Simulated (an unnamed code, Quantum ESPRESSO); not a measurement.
# Be2C (Fm-3m): converging a phonon run, part 5 of 5

Which settings are enough for the phonons of Be2C (Fm-3m)?

Quantum ESPRESSO 7.5; DFT LDA, scalar-relativistic, plane waves, GBRV ultrasoft pseudopotentials.

So far. Step 27 (Zone-centre response, cutoff 45 Ry): The highest optical mode without the LO-TO term lies at 723.1 cm⁻¹, +0.2 from the run before, and the lowest at 675.5 cm⁻¹. The relaxed cell has a = 4.269 Å (conventional setting).

The database entry behind the starting cell differs from later determinations by our own check (0.1 to 0.3 % short, probably kX units), so it need not match the best structure at ambient conditions.

### 29. Linear response at Γ, cutoff 56 Ry

It starts from a fresh copy of the ground state of step 28.

ph.in

```
phonons
&INPUTPH
  prefix = 'x'
  outdir = './tmp'
  fildyn = 's.dyn'
  tr2_ph = 1.0d-18
  epsil  = .true.
/
0.000000000 0.000000000 0.000000000
```

The run is started by

```sh
OMP_NUM_THREADS=1 mpirun -n 4 ph.x -nk 4 -in ph.in > ph.out
```

What it wrote:

```text
[banners, grids, parts of the stress and lines that vanish by symmetry left out]
[banner, memory and clock lines left out]
Program PHONON v.7.5

[...]
Exchange-correlation= PZ
                           (   1   1   0   0   0   0   0)
[...]
kinetic-energy cut-off    =      56.0000  Ry
     charge density cut-off    =     336.0000  Ry
     convergence threshold     =      1.0E-18
[...]
Exchange-correlation= PZ
                           (   1   1   0   0   0   0   0)
[...]
q = (   0.0000000   0.0000000   0.0000000 )
     49 Sym.Ops. (with q -> -q+G )
     G cutoff =  277.0105  (  13635 G-vectors)     FFT grid: ( 36, 36, 36)
     G cutoff =  184.6737  (   7391 G-vectors)  smooth grid: ( 27, 27, 27)
     number of k points=    72
[...]
Mode symmetry, O_h (m-3m)  point group:
[...]
Dielectric constant
[...]
End of electric fields calculation
          Dielectric constant in cartesian axis
[...]
Effective charges Sum: Mean:       -0.00309
[...]
Effective charges (d Force / dE) in cartesian axis with asr applied:
           atom    1  Be    Mean Z*:        1.51953
[...]
atom    2  Be    Mean Z*:        1.51953
[...]
atom    3  C     Mean Z*:       -3.03906
[...]
q = (    0.000000000   0.000000000   0.000000000 )
[...]
freq (    1) =      -0.258795 [THz] =      -8.632460 [cm-1]
     freq (    2) =      -0.258795 [THz] =      -8.632460 [cm-1]
     freq (    3) =      -0.258795 [THz] =      -8.632460 [cm-1]
     freq (    4) =      20.255460 [THz] =     675.649419 [cm-1]
     freq (    5) =      20.255460 [THz] =     675.649419 [cm-1]
     freq (    6) =      20.255460 [THz] =     675.649419 [cm-1]
     freq (    7) =      21.671330 [THz] =     722.877771 [cm-1]
     freq (    8) =      21.671330 [THz] =     722.877771 [cm-1]
     freq (    9) =      21.671330 [THz] =     722.877771 [cm-1]
[...]
Mode symmetry, O_h (m-3m)  point group:
     freq (   1-   3) =         -8.6  [cm-1]   --> T_1u G_15  G_4- I
     freq (   4-   6) =        675.6  [cm-1]   --> T_1u G_15  G_4- I
     freq (   7-   9) =        722.9  [cm-1]   --> T_2g G_25' G_5+ R
```

The highest optical mode without the LO-TO term lies at 722.9 cm⁻¹, -0.2 from the run before, and the lowest at 675.6 cm⁻¹.

### 30. The series together: ecutwfc

No sum rule. Series, by row:

```
ecutwfc (Ry)  mode 1 (cm⁻¹)  mode 2 (cm⁻¹)  mode 3 (cm⁻¹)  mode 4 (cm⁻¹)  mode 5 (cm⁻¹)  mode 6 (cm⁻¹)  mode 7 (cm⁻¹)  mode 8 (cm⁻¹)  mode 9 (cm⁻¹)  mean ε∞  pressure (GPa)
          16          139.7          139.7          139.7          714.9          714.9          714.9          838.3          838.3          838.3    6.922          -409.4
          22          -30.6          -30.6          -30.6          684.5          684.5          684.5          698.3          698.3          698.3    6.857           -98.6
          29         -27.71         -27.71         -27.71          675.4          675.4          675.4          721.7          721.7          721.7    6.851          -15.05
          36         -16.96         -16.96         -16.96          674.8          674.8          674.8          722.9          722.9          722.9    6.854           -1.97
          45          14.01          14.01          14.01          675.5          675.5          675.5          723.1          723.1          723.1    6.853           -0.06
          56          -8.63          -8.63          -8.63          675.6          675.6          675.6          722.9          722.9          722.9    6.853            0.14
```

Shifts of the modes along the series. The frequency less that of the tightest run by ecutwfc:

```
ecutwfc (Ry)  optical mode 1 (cm⁻¹)  optical mode 4 (cm⁻¹)
        16.0                   39.3                    115
        22.0                   8.81                  -24.6
        29.0                  -0.21                  -1.17
        36.0                  -0.85                   0.03
        45.0                  -0.14                   0.24
        56.0                      0                      0
```

The loosest runs are far off; in its optical modes the run next to the reference lies 0.24 cm⁻¹ from it.

### 31. Cross-check with the unnamed code

The same cell goes through another code, with its own cutoff. The potentials differ. Its k mesh is centred on Γ.

This step: DFT LDA, scalar-relativistic, plane waves, PseudoDojo norm-conserving pseudopotentials (unnamed code).

input.yaml

```yaml
crystal:
  lattice:
    - [-2.134737624, 0.0, 2.134737624]
    - [0.0, 2.134737624, 2.134737624]
    - [-2.134737624, 2.134737624, 0.0]
  atoms:
    - { symbol: Be, position: [0.75, 0.75, 0.75] }
    - { symbol: Be, position: [0.25, 0.25, 0.25] }
    - { symbol: C, position: [0.0, 0.0, 0.0] }
kpoints:
  mp_grid: { grid: [12, 12, 12] }
hamiltonian:
  xc: lda
  pseudopotentials: { kind: nc, accuracy: standard }
scf:
  occupations: { method: fixed }
output:
  eigenvalues: true
phonons:
  method: dfpt
  dielectric: true
  rigid_motions: translations
```

The run is started by

```sh
dft run input.yaml --threads 4 --pin off --max-ram 8192MiB --backend cpu --events-out ev --progress --plain --runs-dir out
```

What it wrote:

```text
Engine: dft, aarch64-unknown-linux-gnu
Pseudopotentials: kind: nc
Pseudopotential: Be, nc, valence charge 4, recommended cutoff 1197.300995 eV (normal), Be.nc.paw (PseudoDojo's, or run here from an input of PseudoDojo's; its table is named by hamiltonian.pseudopotentials.accuracy)
Pseudopotential: C, nc, valence charge 4, recommended cutoff 1115.666836 eV (normal), C.nc.paw (PseudoDojo's, or run here from an input of PseudoDojo's; its table is named by hamiltonian.pseudopotentials.accuracy)
Functional definition: SPW92
  exchange = slater_x
  correlation = pw_c
Crystal: 3 atoms, lattice volume = 19.456 Å³
Basis set: ecut = 1197.300995 eV, 1837 PW (Γ), exchange–correlation on 72×72×72 points (8 copies of the dense FFT grid, shifted against one another)
Bands: 10, of which v1, the nominal top of the filled ones, is band 6 counted from 1 (5 counted from 0)
Symmetry: 48 space group operations
k-points: 280 of 1728 (irreducible under 4 space group operations, time reversal used)
Non-local potential: Be, projectors of the file, l = 0: 2, l = 1: 2
Non-local potential: C, projectors of the file, l = 0: 2, l = 1: 2
Initial density: superposition of atomic densities (chi_scale 0.1, normalization cell, long waves kept (reshape's long-wave potential 0.00 eV rms))
Initial wavefunctions: pseudopotential atomic-orbital guess
Functional: x = slater, c = lda
SCF iter   1: F=—  HF=-918.482982 eV  |F-HF|=—  |Δ(HF+E_count)|=         —  Δρ=9.91e-2  dr2=2.28e0  ethr=3.10e-3  ⟨swp⟩=4.0  Hψ=17683  notcnv=0  defer=507
preconditioner: auto → none  [insulator: Δε(μ)=2.542 eV  Ē_g=14.674 eV  n_scr=0 (ndim 8)  ℏωp=23.8 eV  f_vac=0.000  ε∞_Penn≈3.6]
SCF iter   2: F=—  HF=-917.793382 eV  |F-HF|=—  |Δ(HF+E_count)|=   6.90e-1  Δρ=3.63e-2  dr2=1.75e-1  ethr=3.10e-3  ⟨swp⟩=2.5  Hψ=7016  notcnv=0  defer=504
SCF iter   3: F=—  HF=-917.744023 eV  |F-HF|=—  |Δ(HF+E_count)|=   4.94e-2  Δρ=1.46e-2  dr2=2.70e-2  ethr=1.46e-3  ⟨swp⟩=2.3  Hψ=4097  notcnv=0  defer=557
SCF iter   4: F=—  HF=-917.737035 eV  |F-HF|=—  |Δ(HF+E_count)|=   6.99e-3  Δρ=2.33e-3  dr2=6.50e-4  ethr=2.25e-4  ⟨swp⟩=2.0  Hψ=3363  notcnv=0  defer=557
SCF iter   5: F=—  HF=-917.736881 eV  |F-HF|=—  |Δ(HF+E_count)|=   1.55e-4  Δρ=2.19e-4  dr2=5.70e-6  ethr=5.42e-6  ⟨swp⟩=1.8  Hψ=3056  notcnv=0  defer=553
SCF iter   6: F=—  HF=-917.736868 eV  |F-HF|=—  |Δ(HF+E_count)|=   1.34e-5  Δρ=1.25e-5  dr2=1.10e-8  ethr=4.75e-8  ⟨swp⟩=2.0  Hψ=3652  notcnv=0  defer=3
SCF iter   7: F=—  HF=-917.736867 eV  |F-HF|=—  |Δ(HF+E_count)|=   7.13e-7  Δρ=2.08e-6  dr2=6.54e-10  ethr=9.20e-11  ⟨swp⟩=2.1  Hψ=3978  notcnv=0  defer=1
SCF iter   8: F=-917.736867 eV  HF=-917.736867 eV  |F-HF|=1.75e-11  |Δ(HF+E_count)|=  2.01e-10  Δρ=4.00e-7  dr2=2.36e-11  ethr=1.00e-12  ⟨swp⟩=7.2  Hψ=15139  notcnv=0
SCF 1 converged in 8 iterations: F = -917.736867 eV  dr2 = 2.36e-11
NSCF: frozen V_eff on 2 k-points
DFPT response loops at Γ: preconditioner auto → none (the input reference at scf.mixing.eps_inf says where Resta's filter doesn't serve); β = 0.50; Broyden in place of MSR1
── the response to a field inside a basis, on 12×12×12 k-points: an SCF that follows is theirs, and a resumed run solves both again ──
Bands: 7, of which v1, the nominal top of the filled ones, is band 6 counted from 1 (5 counted from 0)
k-points: 182 of 1728 (irreducible under 12 space group operations)
Initial density: handed on by an earlier stage of this run
Initial wavefunctions: pseudopotential atomic-orbital guess (no wavefunctions were taken with the density)
Eigensolver: Dense (182 Hₖ)
SCF iter   1: F=—  HF=-917.735483 eV  |F-HF|=—  |Δ(HF+E_count)|=         —  Δρ=6.01e-5  dr2=9.22e-8  ethr=1.00e-1
preconditioner: auto → none  [insulator: Δε(μ)=1.415 eV  Ē_g=11.148 eV  n_scr=0 (ndim 8)  ℏωp=23.8 eV  f_vac=0.000  ε∞_Penn≈5.6]
SCF iter   2: F=-917.735483 eV  HF=-917.735483 eV  |F-HF|=2.01e-8  |Δ(HF+E_count)|=   5.63e-8  Δρ=2.97e-5  dr2=2.11e-8  ethr=7.69e-10
SCF 1 converged in 2 iterations: F = -917.735483 eV  dr2 = 2.11e-8
DFPT response loops at Γ: mixed as the last ones told, above
SCF converged after 8 iterations
Free energy (F): -917.736867 eV
Harris-Foulkes:  -917.736867 eV  (|F-HF|=1.75e-11)
Internal energy: -917.736867 eV  (E = F + TS)
E sigma→0 (E₀):  -917.736867 eV
Fermi energy:    10.392741 eV
--- Per-component energies (eV) ---
  E_band       = -319.068901
  E_kinetic    = 590.692711
  E_local      = -471.228730  (includes V_loc(G=0)·N_el)
  E_nonlocal   = -461.110742
  E_hartree    = 128.627559
  E_xc         = -188.241876
  E_vxc        = -234.677258  (∫ρ·V_xc dr)
  E_ewald      = -516.475788
  E_smearing   = -0.000000  (= −TS)
  E_closure    = 0.000000  (closes the sum)
  Σ components = -917.736867   (vs F -917.736867, Δ=0.00e0)
--- Band table (eV; the first three rows and the last of 280) ---
  k-point 0: bands = ["-87.4889", "-87.4416", "-4.7730", "10.3927", "10.3927", "10.3927", "14.5209", "14.5209", "14.5209", "17.7220"]
  k-point 1: bands = ["-87.4881", "-87.4424", "-4.6609", "9.3900", "10.1597", "10.1597", "14.8568", "14.8568", "15.2221", "17.9309"]
  k-point 2: bands = ["-87.4856", "-87.4446", "-4.3268", "7.4735", "9.6653", "9.6653", "15.5299", "15.5299", "16.2314", "18.5184"]
  k-point 279: bands = ["-87.4725", "-87.4567", "-1.0891", "3.5491", "5.4731", "5.4731", "11.6055", "16.5329", "23.9314", "23.9314"]
--- Phonons (Γ-DFPT): 2 representative perturbations + reference, on 280 of 1728 k-points (Σ response iterations 6) ---
  k mesh reduced under 4 symmetry operations, with k and −k counted as one. Each operation leaves every solved perturbation unchanged. A smaller set is not considered because the run solves the response to a homogeneous field
  ASR residual: 3.912e-4 → 0.000e0 eV/Å²; symmetrization residual: 8.796e-7 eV/Å²
  ASR residual per site (eV/Å²): 2.60e-5 2.60e-5 3.91e-4
  Γ frequencies (cm⁻¹): 0.00 0.00 0.00 676.82 676.82 676.82 723.72 723.72 723.72
  ε∞ (high-frequency dielectric tensor):
        6.837845    -0.000000    -0.000000
       -0.000000     6.837845     0.000000
       -0.000000     0.000000     6.837845
  ε⁰ (static dielectric tensor: ions relaxed, cell fixed):
       13.962812     0.000000    -0.000000
        0.000000    13.962812    -0.000000
       -0.000000    -0.000000    13.962812
  ε⁰ − ε∞ (ionic part):
        7.124967     0.000000     0.000000
        0.000000     7.124967    -0.000000
        0.000000    -0.000000     7.124967
  softest optical mode at Γ: 676.82 cm⁻¹; the repairs (sum rule, projections) moved no ω² at Γ by more than (3.02 cm⁻¹)²
  Born effective charges Z* (e; rows j = field, columns β = displacement):
    site 0:
         1.52495   -0.00000   -0.00000
         0.00000    1.52495   -0.00000
        -0.00000   -0.00000    1.52495
    site 1:
         1.52495   -0.00000   -0.00000
         0.00000    1.52495    0.00000
        -0.00000    0.00000    1.52495
    site 2:
        -3.04990    0.00000    0.00000
        -0.00000   -3.04990   -0.00000
         0.00000   -0.00000   -3.04990
  Z* charge neutrality: 5.206e-4 e pre-enforcement
  solved inside a basis spanned on kpoints, on 12×12×12 k-points, its susceptibility summed on 16×16×16: ε∞ is read to err by 2.0e-2, Z* by 1.0e-2 e (field_mesh: kpoints solves on kpoints); Z* is corrected for what the basis lacks
  optical modes at Γ without the LO–TO term, one row a degenerate level:
      ω (cm⁻¹)  modes    IR ((D/Å)²/amu)
        676.82      3            89.3199
        723.72      3             0.0000
  optical modes at Γ + LO–TO along q̂ = [1.0000, 0.0000, 0.0000]:
      ω (cm⁻¹)  modes    IR ((D/Å)²/amu)
        676.82      2            59.5466
        723.72      3             0.0000
        967.16      1            29.7733
  optical modes at Γ + LO–TO along q̂ = [0.0000, 1.0000, 0.0000]:
      ω (cm⁻¹)  modes    IR ((D/Å)²/amu)
        676.82      2            59.5466
        723.72      3             0.0000
        967.16      1            29.7733
  optical modes at Γ + LO–TO along q̂ = [0.0000, 0.0000, 1.0000]:
      ω (cm⁻¹)  modes    IR ((D/Å)²/amu)
        676.82      2            59.5466
        723.72      3             0.0000
        967.16      1            29.7733
```

Wall time 28 s (4 threads); peak memory 0.94 GiB; 1.8 min of CPU time.

Numbers from this step:

```yaml
gap_on_the_k_mesh: 1.213 eV
sum_rule_residual_before_enforcement: 3.91e-4 eV/Å²
miss_of_the_charge_sum_rule: 5.21e-4 e
estimated_error_of_the_dielectric_tensor: 0.01994
estimated_error_of_the_born_charges: 0.01006 e
highest_optical_zone_centre_mode_no_lo_to_term: 723.7 cm⁻¹
lowest_optical_zone_centre_mode: 676.8 cm⁻¹
mean_high_frequency_dielectric_constant: 6.838
largest_born_charge_in_size_third_of_the_trace: 3.050 e
mean_static_dielectric_constant: 13.96
highest_mode_moved_by_the_lo_to_term: 967.2 cm⁻¹
```

Transverse modes. Infrared lines, with heights relative to the strongest:

```
position (cm⁻¹)  label  IR intensity ((D/Å)²/amu), degenerate modes summed, relative
            677    T1u                                                           100
            724    T2g                                                           0.0
```

### 32. Side by side: QE GBRV and the unnamed code, PseudoDojo

Numbers from this step:

```
root-mean-square difference : 1.16 cm⁻¹
largest difference          : 1.4 cm⁻¹
```

Frequencies side by side, by row:

```
q (reciprocal lattice)  mode  QE GBRV (cm⁻¹)  unnamed, PseudoDojo (cm⁻¹)
                 0 0 0     1               0                          0
                 0 0 0     2               0                          0
                 0 0 0     3               0                          0
                 0 0 0     4           675.4                      676.8
                 0 0 0     5           675.4                      676.8
                 0 0 0     6           675.4                      676.8
                 0 0 0     7           722.9                      723.7
                 0 0 0     8           722.9                      723.7
                 0 0 0     9           722.9                      723.7
```

The two runs side by side. Further quantities:

```
                                                                               quantity  QE GBRV  unnamed, PseudoDojo
                                                                                mean ε∞    6.853               6.838
largest Born charge in size (e; the first before, the second after the charge sum rule)    3.041                3.05
```

At the zone centre the largest difference (acoustic modes at Γ apart) is 0.2 % of the highest mode.

### 33. Results

- space group after relaxation: Fm-3m
- volume per atom: 6.49 Å³
- gap on the k-mesh: 1.20 eV
- highest optical zone-centre mode (no LO-TO term): 722.9 cm⁻¹
- lowest optical zone-centre mode: 675.4 cm⁻¹
- highest mode moved by the LO-TO term: 965.8 cm⁻¹
- mean high-frequency dielectric constant: 6.85
- largest Born charge in size (third of the trace): 3.04 e
- mean static dielectric constant: 14.0
- imaginary optical modes at the zone centre (no q mesh in this session): none
- shift between the two tightest values of ecutrho/ecutwfc: 0.46 cm⁻¹
- shift between the two tightest values of ecutwfc: 0.24 cm⁻¹
- largest difference from the unnamed code, PseudoDojo: 1.4 cm⁻¹

The step to the tightest ecutwfc moves no mode (acoustic ones at Γ apart) by more than 0.25 cm⁻¹, and from ecutwfc 36 Ry on these modes hold within 1 cm⁻¹ of the tightest run. Over the series in ecutwfc the highest listed mode runs from 698.3 to 838.3 cm⁻¹. The step to the tightest ecutrho/ecutwfc moves no mode (acoustic ones at Γ apart) by more than 0.50 cm⁻¹, and from ecutrho/ecutwfc 4 on these modes hold within 1 cm⁻¹ of the tightest run. Over the series in ecutrho/ecutwfc the highest listed mode runs from 722.3 to 723.1 cm⁻¹. At the LDA level the optical modes of Be2C (Fm-3m) at the zone centre (no LO-TO term) run from 675 to 723 cm⁻¹. Along the directions run, the highest mode that the macroscopic field moves lies at 966 cm⁻¹. Lattice motion raises the mean dielectric constant from 6.853 to 14.01. Of the 6 optical modes, 3 are infrared active alone and 3 are Raman active alone; inversion symmetry keeps the two sets apart. QE GBRV and the unnamed code, PseudoDojo differ by 1.2 cm⁻¹ in the root mean square and by 1.4 cm⁻¹ at most, 0.2 % of the highest mode compared (acoustic modes at Γ left out); the two use different potentials, and the cell was not relaxed for the second set. These are harmonic frequencies at zero temperature: anharmonic shifts and linewidths and thermal expansion are left out. The LDA runs differ in the fit of the correlation energy, Perdew-Zunger in some and Perdew-Wang in others.

[Host names and launcher messages were left out of these logs when they were recorded.]

[Logs are printed without paths, hosts, clocks, repeated set-up lines and the standing remarks that a program may print on its own settings, such as how far it seeks lower states.]

[Hosts, paths, dates, database ids (printed as entryN), source tags and the programs' standing remarks are cut or masked in the printed files.]
